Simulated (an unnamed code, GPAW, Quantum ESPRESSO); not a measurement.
# Angle-resolved view of monolayer Al2ZnS4

Aim: the bands that angle-resolved photoemission would see on monolayer Al2ZnS4, and the vacuum level.

Main program and level: unnamed code, Quantum ESPRESSO 7.5 and GPAW 26.7.0; DFT, PBEsol, plane-wave PAW, default files, scalar-relativistic, in the first sound run; inputs show where later runs differ.

## (1) The structure

It takes space group P6_3mc (No. 186, hexagonal). Conventional cell: a = 3.696 Å, b = 3.696 Å, c = 23.806 Å, α = 90.00°, β = 90.00°, γ = 120.00°. Zn has 4 S at 2.26 to 2.57 Å nearest. S has 3 Zn at 2.26 Å nearest. S has 3 Al at 2.42 Å and 1 Zn at 2.57 Å nearest. S has 4 Al at 2.26 to 2.55 Å nearest. Nearest to S lie 3 Al at 2.31 Å. Nearest to Al lie 4 S at 2.26 to 2.31 Å. Farther neighbours and most contacts between anions are not listed.

As a file:

```cif
data_structure
_symmetry_space_group_name_H-M 'P6_3mc'
_symmetry_Int_Tables_number 186
_cell_length_a 3.6961
_cell_length_b 3.6961
_cell_length_c 23.8058
_cell_angle_alpha 90.000
_cell_angle_beta 90.000
_cell_angle_gamma 120.000
_cell_volume 281.65
loop_
_atom_site_label
_atom_site_type_symbol
_atom_site_symmetry_multiplicity
_atom_site_Wyckoff_symbol
_atom_site_fract_x
_atom_site_fract_y
_atom_site_fract_z
_atom_site_occupancy
Zn1 Zn 2 a 0.00000 0.00000 0.09208 1
S1 S 2 b 0.66667 0.33333 0.06141 1
S2 S 2 a 0.00000 0.00000 0.20024 1
S3 S 2 b 0.33333 0.66667 0.30691 1
S4 S 2 a 0.00000 0.00000 0.43879 1
Al1 Al 2 b 0.33333 0.66667 0.40196 1
Al2 Al 2 b 0.66667 0.33333 0.24811 1
```

## (2) The crystal that the slab is cut from

The crystal itself, as given and without relaxation, is the reference for what the surface changes.

File input.yaml:

```yaml
crystal:
  lattice:
    - [3.696130227, 0.0, 0.0]
    - [-1.8480651135, 3.2009426723, 0.0]
    - [0.0, 0.0, 23.805818]
  atoms:
    - { symbol: Zn, position: [0.0, 0.0, 0.092083] }
    - { symbol: Zn, position: [0.0, 0.0, 0.592083] }
    - { symbol: S, position: [0.6666666667, 0.3333333333, 0.061414] }
    - { symbol: S, position: [0.3333333333, 0.6666666667, 0.561414] }
    - { symbol: S, position: [0.0, 0.0, 0.200242] }
    - { symbol: S, position: [0.0, 0.0, 0.700242] }
    - { symbol: S, position: [0.3333333333, 0.6666666667, 0.306906] }
    - { symbol: S, position: [0.6666666667, 0.3333333333, 0.806906] }
    - { symbol: S, position: [0.0, 0.0, 0.438791] }
    - { symbol: S, position: [0.0, 0.0, 0.938791] }
    - { symbol: Al, position: [0.3333333333, 0.6666666667, 0.401956] }
    - { symbol: Al, position: [0.6666666667, 0.3333333333, 0.901956] }
    - { symbol: Al, position: [0.6666666667, 0.3333333333, 0.248109] }
    - { symbol: Al, position: [0.3333333333, 0.6666666667, 0.748109] }
kpoints:
  mp_grid: { grid: [6, 6, 1] }
scf:
  occupations: { method: fermi_dirac, width: 0.02 }
  n_extra_bands: 4
hamiltonian:
  xc: pbesol
  pseudopotentials: { kind: paw }
output:
  forces: true
  stress: true
```

Command:

```bash
$ dft run input.yaml --threads 4 --pin off --max-ram 12288MiB --backend cpu --events-out ev --progress --plain --runs-dir out
```

Numbers of over 12 decimals in the logs are rounded to 6 here.

Output:

```text
scf.n_extra_bands = 4 over 42 filled bands (N_el = 84.0): the run solves 46 bands
Engine: dft, aarch64-unknown-linux-gnu
Pseudopotentials: kind: paw
Pseudopotential: Zn, paw, valence charge 12, recommended cutoff 420 eV (normal), Zn.paw
Pseudopotential: S, paw, valence charge 6, recommended cutoff 420 eV (normal), S.paw
Pseudopotential: Al, paw, valence charge 3, recommended cutoff 420 eV (normal), Al.paw
Functional definition: PBEsol
  exchange = pbesol_x
  correlation = pbesol_c
Crystal: 14 atoms, lattice volume = 281.649 Å³
Basis set: ecut = 420 eV, 5527 PW (Γ), exchange–correlation on 50×50×320 points (8 copies of the dense FFT grid, shifted against one another)
Bands: 46, of which v1, the nominal top of the filled ones, is band 42 counted from 1 (41 counted from 0)
Symmetry: 12 space group operations
Space group: P63mc (ITA 186), of the structure as read, at distance tolerance 6.6e-5 Å
k-points: 7 of 36
Non-local potential: Zn, projectors of the file, l = 0: 2, l = 1: 2, l = 2: 3, l = 3: 1
Non-local potential: S, projectors of the file, l = 0: 2, l = 1: 2, l = 2: 2
Non-local potential: Al, projectors of the file, l = 0: 2, l = 1: 2, l = 2: 1
PAW form: soft (Blöchl's): semilocal exchange-correlation on the pseudo side does not see the compensation charge
PAW frozen core: Zn, regenerated for the run's functional, and the local potential with it (the file was generated under x = pbe(κ = 0.804, μ = 0.219515), c = pbe(β = 0.066725))
PAW frozen core: S, regenerated for the run's functional, and the local potential with it (the file was generated under x = pbe(κ = 0.804, μ = 0.219515), c = pbe(β = 0.066725))
PAW frozen core: Al, regenerated for the run's functional, and the local potential with it (the file was generated under x = pbe(κ = 0.804, μ = 0.219515), c = pbe(β = 0.066725))
PAW one-centre angular grid: Zn, 590 points (default); XC on 64 Gauss nodes
PAW one-centre angular grid: S, 110 points (default); XC on 64 Gauss nodes
PAW one-centre angular grid: Al, 110 points (default); XC on 64 Gauss nodes
Initial density: superposition of atomic densities (neutral atoms: chi_scale 0, normalization atom), corrected by the library's trained network
Initial wavefunctions: pseudopotential atomic-orbital guess
Functional: x = pbesol(κ = 0.804, μ = 0.123457), c = pbesol(β = 0.046)
SCF iter   1: F=—  HF=-15752.126999 eV  |F-HF|=—  |Δ(HF+E_count)|=         —  Δρ=3.97e-3  dr2=1.15e-1  ethr=1.77e-3  ⟨swp⟩=7.7  Hψ=1503  notcnv=0
preconditioner: auto → Resta (q_TF=auto, 2.230 Å⁻¹)  ε∞=7.3  [insulator: Δε(μ)=0.652 eV  Ē_g=8.109 eV  σ=0.020 eV  W_gap=1.00  n_scr=70 (ndim 8)  ℏωp=20.3 eV  f_vac=0.008  D(μ)=0.00/eV (n_scr^D=0)  ε∞_Penn≈7.3]
SCF iter   2: F=—  HF=-15752.103774 eV  |F-HF|=—  |Δ(HF+E_count)|=   2.32e-2  Δρ=1.90e-3  dr2=3.68e-2  ethr=1.37e-4  ⟨swp⟩=3.1  Hψ=691  notcnv=0
SCF iter   3: F=—  HF=-15752.094808 eV  |F-HF|=—  |Δ(HF+E_count)|=   8.97e-3  Δρ=1.16e-3  dr2=4.85e-3  ethr=4.39e-5  ⟨swp⟩=2.9  Hψ=579  notcnv=0
SCF iter   4: F=—  HF=-15752.093520 eV  |F-HF|=—  |Δ(HF+E_count)|=   1.29e-3  Δρ=6.52e-4  dr2=1.68e-3  ethr=5.77e-6  ⟨swp⟩=2.0  Hψ=613  notcnv=0
SCF iter   5: F=—  HF=-15752.092944 eV  |F-HF|=—  |Δ(HF+E_count)|=   5.76e-4  Δρ=1.61e-4  dr2=1.38e-4  ethr=2.01e-6  ⟨swp⟩=2.0  Hψ=536  notcnv=0
SCF iter   6: F=—  HF=-15752.092943 eV  |F-HF|=—  |Δ(HF+E_count)|=   6.51e-7  Δρ=4.91e-5  dr2=1.34e-5  ethr=1.64e-7  ⟨swp⟩=2.4  Hψ=586  notcnv=0
SCF iter   7: F=—  HF=-15752.093224 eV  |F-HF|=—  |Δ(HF+E_count)|=   2.81e-4  Δρ=1.23e-5  dr2=7.16e-7  ethr=1.59e-8  ⟨swp⟩=2.0  Hψ=564  notcnv=0
SCF iter   8: F=-15752.093225 eV  HF=-15752.093225 eV  |F-HF|=1.26e-8  |Δ(HF+E_count)|=   6.65e-7  Δρ=3.20e-6  dr2=3.65e-8  ethr=1.19e-10  ⟨swp⟩=5.0  Hψ=1336  notcnv=0
SCF 1 converged in 8 iterations: F = -15752.093225 eV  dr2 = 3.65e-8
  greatest PAW one-centre occupation: 0.983 electrons in one spin orbital (limit 2), on the Zn atom at site 1 (counted from 0), in its partial waves of l = 2
SCF converged after 8 iterations
Free energy (F): -15752.093225 eV
Harris-Foulkes:  -15752.093225 eV  (|F-HF|=1.26e-8)
Internal energy: -15752.093220 eV  (E = F + TS)
E sigma→0 (E₀):  -15752.093222 eV
Entropy (-TS):   -0.000005 eV (-0.000 meV/atom)
Fermi energy:    6.567318 eV
--- Per-component energies (eV) ---
  E_band       = -4.793163
  E_kinetic    = 1209.752198
  E_local      = -6433.787899  (includes V_loc(G=0)·N_el)
  E_nonlocal   = 1496.520259
  E_hartree    = 2744.068024
  E_xc         = -1198.422911
  E_vxc        = -921.571743  (∫ρ·V_xc dr)
  E_paw        = -10072.192277  (= ΣΔE_a)
  E_vpaw       = -843.836280  (= ΣTr[D̂ρ^β])
  E_aug_tail   = -0.000731  (compensation charges beyond the density's cutoff)
  E_ewald      = -3500.196743
  E_core_change = 2.166860  (= ΣΔE_core)
  E_smearing   = -0.000005  (= −TS)
  E_closure    = -0.000000  (closes the sum)
  Σ components = -15752.093225   (vs F -15752.093225, Δ=0.00e0)
--- Forces (eV/Å), atoms counted from 1 ---
  atom   1  Zn    -0.00000000     0.00000000    -0.11937534
  atom   2  Zn    -0.00000000    -0.00000000    -0.11937534
  atom   3  S      0.00000000    -0.00000000     0.18002469
  atom   4  S     -0.00000000     0.00000000     0.18002469
  atom   5  S      0.00000000     0.00000000     0.06864369
  atom   6  S     -0.00000000    -0.00000000     0.06864369
  atom   7  S      0.00000000    -0.00000000    -0.01557275
  atom   8  S      0.00000000     0.00000000    -0.01557275
  atom   9  S      0.00000000    -0.00000000    -0.04946882
  atom  10  S     -0.00000000     0.00000000    -0.04946882
  atom  11  Al    -0.00000000     0.00000000    -0.10921407
  atom  12  Al     0.00000000    -0.00000000    -0.10921407
  atom  13  Al    -0.00000000    -0.00000000     0.04497244
  atom  14  Al     0.00000000     0.00000000     0.04497244
  max |Σ_I F_I| component: 1.97e-5 eV/Å
--- Stress (GPa, compression-positive) ---
       -3.009173       0.000000       0.000000
       -0.000000      -3.009173       0.000000
       -0.000000       0.000000      -2.522367
  P = ⅓ Tr σ = -2.8469 GPa (-28.469 kbar)
```

Run time: 4.6 s. Hardware: 4 threads of Arm Neoverse N1, shared host; peak memory 0.59 GiB; 16 s of CPU time.

Reading the cycles: dr2 is the Hartree energy of the density residual (eV), the measure of convergence; HF is the Harris–Foulkes estimate of the energy, which meets the free energy F at convergence.

This step gave:

* free energy: -15752.0932 eV
* Fermi energy: 6.567 eV
* gap by band count: 0.3900 eV
* symmetry operations: 12
* pressure: -2.847 GPa

The largest force, 0.18 eV/Å, shows that the atoms would still move at this level, mesh and basis. At -2.8 GPa the cell is away from the equilibrium volume of this level: left free, it would shrink.

## (3) Relaxation

System of this step: Al2ZnS4. The cell holds 7 atoms: 4 S, 2 Al and 1 Zn. Its edges and angles: a = 3.696 Å, b = 3.696 Å, c = 23.984 Å, α = 90.0°, β = 90.0°, γ = 120.0°. It derives from Al2ZnS4. How the cell was made: sheets cut from a layered crystal; 1 sheet. Regions: L1, 1 atom (1 S); L2, 1 atom (1 Al); L3, 1 atom (1 S); in, 2 atoms (1 Al and 1 S); rest, 2 atoms (1 Zn and 1 S). Vacuum lies along c.

Levels and vacuum steps follow bond lengths, so the atoms are relaxed first. A dipole correction cancels the field between unlike faces. A dispersion term is on.

File input.yaml:

```yaml
crystal:
  lattice:
    - [3.696130227, 0.0, 0.0]
    - [-1.848065114, 3.200942672, 0.0]
    - [0.0, 0.0, 23.9837681794]
  atoms:
    - { symbol: S, position: [0.0, 0.0, 0.687288505] }
    - { symbol: Al, position: [0.333333333, 0.666666667, 0.650726806] }
    - { symbol: S, position: [0.333333333, 0.666666667, 0.55638204] }
    - { symbol: Al, position: [0.666666667, 0.333333333, 0.498021291] }
    - { symbol: S, position: [0.0, 0.0, 0.450509445] }
    - { symbol: Zn, position: [0.0, 0.0, 0.343152943] }
    - { symbol: S, position: [0.666666667, 0.333333333, 0.312711495] }
kpoints:
  mp_grid: { grid: [6, 6, 1] }
scf:
  occupations: { method: fermi_dirac, width: 0.02 }
  n_extra_bands: 8
hamiltonian:
  xc: pbesol
  pseudopotentials: { kind: paw }
  dispersion: d3bj
output:
  forces: true
  write_potential: true
  volumetric_format: []
efield:
  axis: 3
  dipole_correction: true
relax:
  f_tol: 0.03
  max_steps: 45
```

Output:

```text
[...]
Crystal: 7 atoms, lattice volume = 283.754 Å³
Basis set: ecut = 420 eV, 5553 PW (Γ), exchange–correlation on 50×50×324 points (8 copies of the dense FFT grid, shifted against one another)
Bands: 29, of which v1, the nominal top of the filled ones, is band 21 counted from 1 (20 counted from 0)
Symmetry: 6 space group operations
[...]
k-points: 7 of 36 (time reversal used)
[...]
SCF iter   1: F=—  HF=-7877.195241 eV  |F-HF|=—  |Δ(HF+E_count)|=         —  Δρ=3.95e-3  dr2=1.26e0  ethr=1.77e-3  p=0.186 e·Å  D=1.19e-1 V/Å  ΔV_dip=-2.85 eV  dr2_dipole=7.23e-1  V_vac-E_F(+/−)=3.58/6.43 eV  ⟨swp⟩=10.1  Hψ=1310  notcnv=0
efield: sawtooth ramp at fractional position 0.9500 (placed from the atoms, in the widest stretch of the axis that holds none; the zero of the levels goes with the place), width 0.1000; the density the first Hamiltonian is built on has a dipole p = 0.186 e·Å; the dipole correction subtracts the counter field D = 1.19e-1 V/Å, which shifts the + side's vacuum level by -2.85 eV against the − side's; the planar-averaged density in the ramp window peaks in size at 6.2e-5 e/Å³
[...]
SCF iter   2: F=—  HF=-7879.403870 eV  |F-HF|=—  |Δ(HF+E_count)|=    2.21e0  Δρ=4.07e-2  dr2=1.47e2  ethr=1.77e-3  p=0.426 e·Å  D=2.72e-1 V/Å  ΔV_dip=-6.52 eV  dr2_dipole=9.37e1  V_vac-E_F(+/−)=1.38/7.90 eV  ⟨swp⟩=3.0  Hψ=332  notcnv=0  defer=17  recentre
[...]
SCF iter  15: F=-7877.114195 eV  HF=-7877.114195 eV  |F-HF|=4.51e-7  |Δ(HF+E_count)|=   5.54e-7  Δρ=2.54e-6  dr2=3.19e-7  ethr=5.36e-8  p=0.228 e·Å  D=1.46e-1 V/Å  ΔV_dip=-3.49 eV  dr2_dipole=1.70e-7  V_vac-E_F(+/−)=3.35/6.84 eV  ⟨swp⟩=10.9  Hψ=1536  notcnv=0
SCF 1 converged in 15 iterations: F = -7877.114195 eV  dr2 = 3.19e-7
[...]
relax step   1: F+E_penalty+E_count = -7877.11419451 eV  Δ(F+E_penalty+E_count) = +0.000e0 eV  max|allowed force component| = 6.934e-1 eV/Å  Δτ_max = 0.0000 Å  (15 SCF iters, dr2 threshold 2.25e-5 eV, accepted)
[...]
iter 1 solved again at ethr=1.11e-4 eV; its pass at ethr=3.10e-3 eV (dr2=4.64e-2 eV) is discarded
SCF iter   1: F=—  HF=-7877.170512 eV  |F-HF|=—  |Δ(HF+E_count)|=         —  Δρ=3.78e-3  dr2=4.79e-2  ethr=1.11e-4  p=0.228 e·Å  D=1.46e-1 V/Å  ΔV_dip=-3.49 eV  dr2_dipole=8.54e-3  V_vac-E_F(+/−)=3.34/6.83 eV  ⟨swp⟩=2.0  Hψ=1043  notcnv=0  defer=17
efield: sawtooth ramp at fractional position 0.9500 (handed on by an earlier solve), width 0.1000; the density the first Hamiltonian is built on has a dipole p = 0.228 e·Å; the dipole correction subtracts the counter field D = 1.46e-1 V/Å, which shifts the + side's vacuum level by -3.49 eV against the − side's; the planar-averaged density in the ramp window peaks in size at 2.9e-6 e/Å³
[...]
SCF iter   2: F=—  HF=-7877.165126 eV  |F-HF|=—  |Δ(HF+E_count)|=   5.39e-3  Δρ=1.12e-3  dr2=1.59e-2  ethr=1.11e-4  p=0.223 e·Å  D=1.42e-1 V/Å  ΔV_dip=-3.42 eV  dr2_dipole=1.54e-3  V_vac-E_F(+/−)=3.31/6.73 eV  ⟨swp⟩=2.6  Hψ=352  notcnv=0  defer=17
[...]
SCF iter   5: F=-7877.162470 eV  HF=-7877.162475 eV  |F-HF|=5.21e-6  |Δ(HF+E_count)|=   5.19e-5  Δρ=6.61e-5  dr2=1.47e-5  ethr=7.15e-8  p=0.228 e·Å  D=1.45e-1 V/Å  ΔV_dip=-3.49 eV  dr2_dipole=3.14e-7  V_vac-E_F(+/−)=3.36/6.85 eV  ⟨swp⟩=11.9  Hψ=2062  notcnv=0
SCF 2 converged in 5 iterations: F = -7877.162470 eV  dr2 = 1.47e-5
relax step   2: F+E_penalty+E_count = -7877.16246951 eV  Δ(F+E_penalty+E_count) = -4.828e-2 eV  max|allowed force component| = 3.989e-1 eV/Å  Δτ_max = 0.1254 Å  (5 SCF iters, dr2 threshold 3.00e-5 eV, accepted)
SCF iter   1: F=—  HF=-7877.177966 eV  |F-HF|=—  |Δ(HF+E_count)|=         —  Δρ=1.04e-3  dr2=4.86e-3  ethr=8.04e-5  p=0.228 e·Å  D=1.45e-1 V/Å  ΔV_dip=-3.49 eV  dr2_dipole=3.42e-5  V_vac-E_F(+/−)=3.36/6.85 eV  ⟨swp⟩=3.7  Hψ=554  notcnv=0  defer=16
[...]
SCF iter   6: F=-7877.176621 eV  HF=-7877.176632 eV  |F-HF|=1.11e-5  |Δ(HF+E_count)|=   8.78e-7  Δρ=2.04e-5  dr2=7.43e-6  ethr=2.37e-8  p=0.225 e·Å  D=1.43e-1 V/Å  ΔV_dip=-3.44 eV  dr2_dipole=3.72e-6  V_vac-E_F(+/−)=3.37/6.81 eV  ⟨swp⟩=12.0  Hψ=1760  notcnv=0
SCF 3 converged in 6 iterations: F = -7877.176621 eV  dr2 = 7.43e-6
relax step   3: F+E_penalty+E_count = -7877.17662131 eV  Δ(F+E_penalty+E_count) = -1.415e-2 eV  max|allowed force component| = 1.453e-1 eV/Å  Δτ_max = 0.0464 Å  (6 SCF iters, dr2 threshold 9.94e-6 eV, accepted)
[...]
relax step   4: F+E_penalty+E_count = -7877.17987860 eV  Δ(F+E_penalty+E_count) = -3.257e-3 eV  max|allowed force component| = 1.235e-1 eV/Å  Δτ_max = 0.0467 Å  (8 SCF iters, dr2 threshold 2.80e-6 eV, accepted)
[...]
relax step   5: F+E_penalty+E_count = -7877.18078359 eV  Δ(F+E_penalty+E_count) = -9.050e-4 eV  max|allowed force component| = 7.658e-3 eV/Å  Δτ_max = 0.0082 Å  (6 SCF iters, dr2 threshold 2.02e-6 eV, accepted)
[...]
SCF iter   5: F=-7877.180785 eV  HF=-7877.180785 eV  |F-HF|=3.63e-8  |Δ(HF+E_count)|=   1.91e-8  Δρ=1.52e-6  dr2=2.89e-8  ethr=2.38e-10  p=0.213 e·Å  D=1.36e-1 V/Å  ΔV_dip=-3.25 eV  dr2_dipole=1.36e-8  V_vac-E_F(+/−)=3.38/6.63 eV  ⟨swp⟩=9.9  Hψ=1405  notcnv=0
SCF 6 converged in 5 iterations: F = -7877.180785 eV  dr2 = 2.89e-8
relax step   6: F+E_penalty+E_count = -7877.18078508 eV  Δ(F+E_penalty+E_count) = -1.494e-6 eV  max|allowed force component| = 7.207e-3 eV/Å  Δτ_max = 0.0000 Å  (5 SCF iters, accepted)
NSCF: frozen V_eff on 7 k-points
the band table was solved once a step of the walk had ended and its energy, with any forces and stress, was formed, with the checks that follow a solve (1485 applications of the Hamiltonian). They found nothing against the state; the energy, forces and stress were not computed again (output.eigenvalues in the input reference)
SCF converged after 5 iterations
Free energy (F): -7877.180785 eV
[...]
Internal energy: -7877.178658 eV  (E = F + TS)
E sigma→0 (E₀):  -7877.179722 eV
Entropy (-TS):   -0.002127 eV (-0.304 meV/atom)
Fermi energy:    0.699060 eV
Dipole field:    D = 0.135718 V/Å  (p = 0.212823 e·Å, saw-weighted, corrected)
Work function:   Φ+ = 3.3733 eV   Φ− = 6.6284 eV
Levels:          The Fermi level and band energies are counted from a zero that moves with the ramp; work functions are not
[...]
--- Forces (eV/Å), atoms counted from 1 ---
  atom   1  S     -0.00000000     0.00000000     0.00106555
  atom   2  Al     0.00000000    -0.00000000     0.00343326
  atom   3  S     -0.00000000     0.00000000    -0.00599185
  atom   4  Al    -0.00000000     0.00000000     0.00720806
  atom   5  S      0.00000000    -0.00000000    -0.00234374
  atom   6  Zn     0.00000000    -0.00000000    -0.00522431
  atom   7  S     -0.00000000     0.00000000     0.00185990
  max |Σ_I F_I| component: 6.87e-6 eV/Å
--- Band table (eV; the first three rows and the last of 7) ---
  k-point 0: bands = [... 17 lower, -1.9494, -0.5102, 0.8708, 0.8708, 0.8958, 2.2398, 2.6101, 3.3718, ... 4 higher]
  k-point 1: bands = [... 17 lower, -1.8428, -0.5718, -0.3246, 0.4234, 1.7346, 2.5163, 2.9705, 3.7611, ... 4 higher]
  k-point 2: bands = [... 17 lower, -2.1146, -1.9942, -0.3295, -0.1633, 1.0768, 1.6293, 2.8346, 4.0009, ... 4 higher]
  k-point 6: bands = [... 17 lower, -3.3094, -2.3368, -1.7507, 0.0580, 1.6773, 3.0334, 4.0446, 4.1533, ... 4 higher]
--- Relaxed structure (6 steps of the walk, 6 accepted, 0 SCFs on fresh bases) ---
  F+E_penalty+E_count = -7877.18078508 eV   max|allowed force component| = 7.207e-3 eV/Å
  atoms:
    - { symbol: S, position: [0, 1.2992793681086908e-18, 0.684583] }
    - { symbol: Al, position: [0.333333, 0.666667, 0.646743] }
    - { symbol: S, position: [0.333333, 0.666667, 0.555093] }
    - { symbol: Al, position: [0.666667, 0.333333, 0.496794] }
    - { symbol: S, position: [0, -6.511076960070527e-19, 0.451865] }
    - { symbol: Zn, position: [0, -5.045724273313558e-19, 0.344204] }
    - { symbol: S, position: [0.666667, 0.333333, 0.319510] }
```

Run time: 15 s. Hardware: 4 threads; peak memory 0.55 GiB; 56 s of CPU time.

Relaxation path:

```tsv
step	energy less that of the first step (eV)	largest force component (eV/Å)
1	0.0000	0.6934
2	-0.0483	0.3989
3	-0.0624	0.1453
4	-0.0657	0.1235
5	-0.0666	0.0077
6	-0.0666	0.0072
```

The run keeps the 6 symmetry operations that it works with, so distortions that break them were not tested.

The atoms that moved most (Å):

```tsv
atom	dx	dy	dz	length
S7	0.000	0.000	0.163	0.163
Al2	0.000	0.000	-0.096	0.096
S1	0.000	0.000	-0.065	0.065
S5	0.000	0.000	0.033	0.033
S3	0.000	0.000	-0.031	0.031
Al4	0.000	0.000	-0.029	0.029
Zn6	0.000	0.000	0.025	0.025
```

Final coordinates:

```cif
data_structure
_symmetry_space_group_name_H-M 'P 1'
_symmetry_Int_Tables_number 1
_cell_length_a 3.6961
_cell_length_b 3.6961
_cell_length_c 23.9838
_cell_angle_alpha 90.000
_cell_angle_beta 90.000
_cell_angle_gamma 120.000
_cell_volume 283.75
loop_
_atom_site_label
_atom_site_type_symbol
_atom_site_fract_x
_atom_site_fract_y
_atom_site_fract_z
_atom_site_occupancy
S1 S 0.00000 0.00000 0.68458 1
Al2 Al 0.33333 0.66667 0.64674 1
S3 S 0.33333 0.66667 0.55509 1
Al4 Al 0.66667 0.33333 0.49679 1
S5 S 0.00000 0.00000 0.45187 1
Zn6 Zn 0.00000 0.00000 0.34420 1
S7 S 0.66667 0.33333 0.31951 1
```

This step gave:

```
free energy               : -7877.1808 eV
energy at zero smearing   : -7877.1797 eV
smearing term TS          : 0.002127 eV
Fermi energy              : 0.6991 eV
symmetry operations       : 6
work function, upper face : 3.375 eV
work function, lower face : 6.627 eV
```

The relaxation ends 9.5 meV an atom lower, with a largest force component of 0.0072 eV/Å.

(Continued in part 2 of 6.)

[Logs are printed without paths, hosts, clocks, repeated set-up lines and the standing remarks that a program may print on its own settings, such as how far it seeks lower states.]

[Hosts, paths, dates, database ids (printed as entryN), source tags and the programs' standing remarks are cut or masked in the printed files.]

[Maps of the electrostatic potential energy from the unnamed code leave out the sawtooth potential of an applied field or a dipole correction, so their vacuum need not be flat; work functions include it.]
